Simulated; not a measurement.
# PIr2 (Fm-3m): vibrational entropy S against temperature, fitted and tested on a withheld row

The database entry behind the starting cell differs from later determinations by our own check (0.1 to 0.3 % short, probably kX units), so it need not match the best structure at ambient conditions.

System: PIr2 (Fm-3m), 1 P and 2 Ir in the cell. Cell as run: a = 3.912, b = 3.912, c = 3.912 Å, angles 60.0, 60.0, 60.0°, 3 atoms. From the study “Lattice dynamics of PIr2 (Fm-3m)”.

Method: DFT PBEsol, scalar-relativistic, plane waves, PAW; PAW set soft_1. Settings shared by all rows: cutoff 420 eV, 16×16×16 k-mesh, 4×4×4 q-mesh, Methfessel-Paxton occupations, smearing width 0.2 eV, PAW set soft 1. The phonon runs are without spin polarisation, although the cell has an odd electron count. Spin-orbit coupling is left out, which can matter for the heavy elements here. These are harmonic frequencies at zero temperature: anharmonic shifts, linewidths and thermal expansion are left out.

Harmonic thermodynamic functions per atom, from the density of states. Interpolated from a 4×4×4 q mesh.

Computed values, one withheld:

| temperature (K) | vibrational entropy S (J/mol-atom/K) |
| --- | --- |
| 0 | 0.00 |
| 50 | 3.10 |
| 100 | 9.89 |
| 200 | 21.77 |
| 300 | 30.49 |
| 400 | ? |
| 500 | 42.44 |
| 600 | 46.85 |
| 700 | 50.61 |
| 800 | 53.88 |
| 900 | 56.78 |
| 1000 | 59.38 |

Q: Fit the rows given and predict the vibrational entropy S at temperature = 400 K.

**Law.** At high temperature the harmonic entropy is S = 3R [ln(T/θ₀) + 1] + b/T², with kθ₀ the geometric mean of ħω, so S − 3R ln T is a straight line in 1/T² (3R = 24.943 J/(mol K), T in K). Only rows from 300 K up are used. In symbols, S − 3R ln T = c0 + c1 (10⁴/T²), with vibrational entropy S in J/mol-atom/K.

**Fit.** Least squares on 7 rows: the means are 0.0338953 for 10⁴/T² and -112.648 for S − 3R ln T; the sums about the means are Sxx = 0.00758787 and Sxy = 0.0854373. So c1 = Sxy/Sxx = 11.2597 and c0 = -112.648 − c1 × 0.0338953 = -113.03.

| temperature (K) | 10⁴/T² | S − 3R ln T | computed | fit | computed − fit |
| --- | --- | --- | --- | --- | --- |
| 300 | 0.11111 | -111.7817 | 30.49 | 30.493 | -0.003 |
| 500 | 0.04 | -112.5735 | 42.44 | 42.434 | 0.006 |
| 600 | 0.027778 | -112.7112 | 46.85 | 46.844 | 0.006 |
| 700 | 0.020408 | -112.7962 | 50.61 | 50.606 | 0.004 |
| 800 | 0.015625 | -112.8569 | 53.88 | 53.883 | -0.003 |
| 900 | 0.012346 | -112.8949 | 56.78 | 56.784 | -0.004 |
| 1000 | 0.01 | -112.9229 | 59.38 | 59.386 | -0.006 |

The intercept is 3R (1 − ln θ₀), so θ₀ = exp(1 − c0/3R) = 253 K, or 176 cm⁻¹.

**Prediction.** At temperature = 400 K, 10⁴/T² = 0.0625, the fit gives S − 3R ln T = -112.3263, so the law predicts 37.121 J/mol-atom/K. The computed value is 37.13 J/mol-atom/K, 0.009 above the prediction (under 0.1 % of it). The row lies between fitted rows, so this is an interpolation.

The run (DFPT phonons, PBEsol, PIr2, 3 atoms, k-mesh 16×16×16, cutoff 420 eV, q-mesh 4×4×4) took 21 min on 4 threads of Arm Neoverse V2, shared host.

[Hosts, paths, dates, database ids (printed as entryN), source tags and the programs' standing remarks are cut or masked in the printed files.]
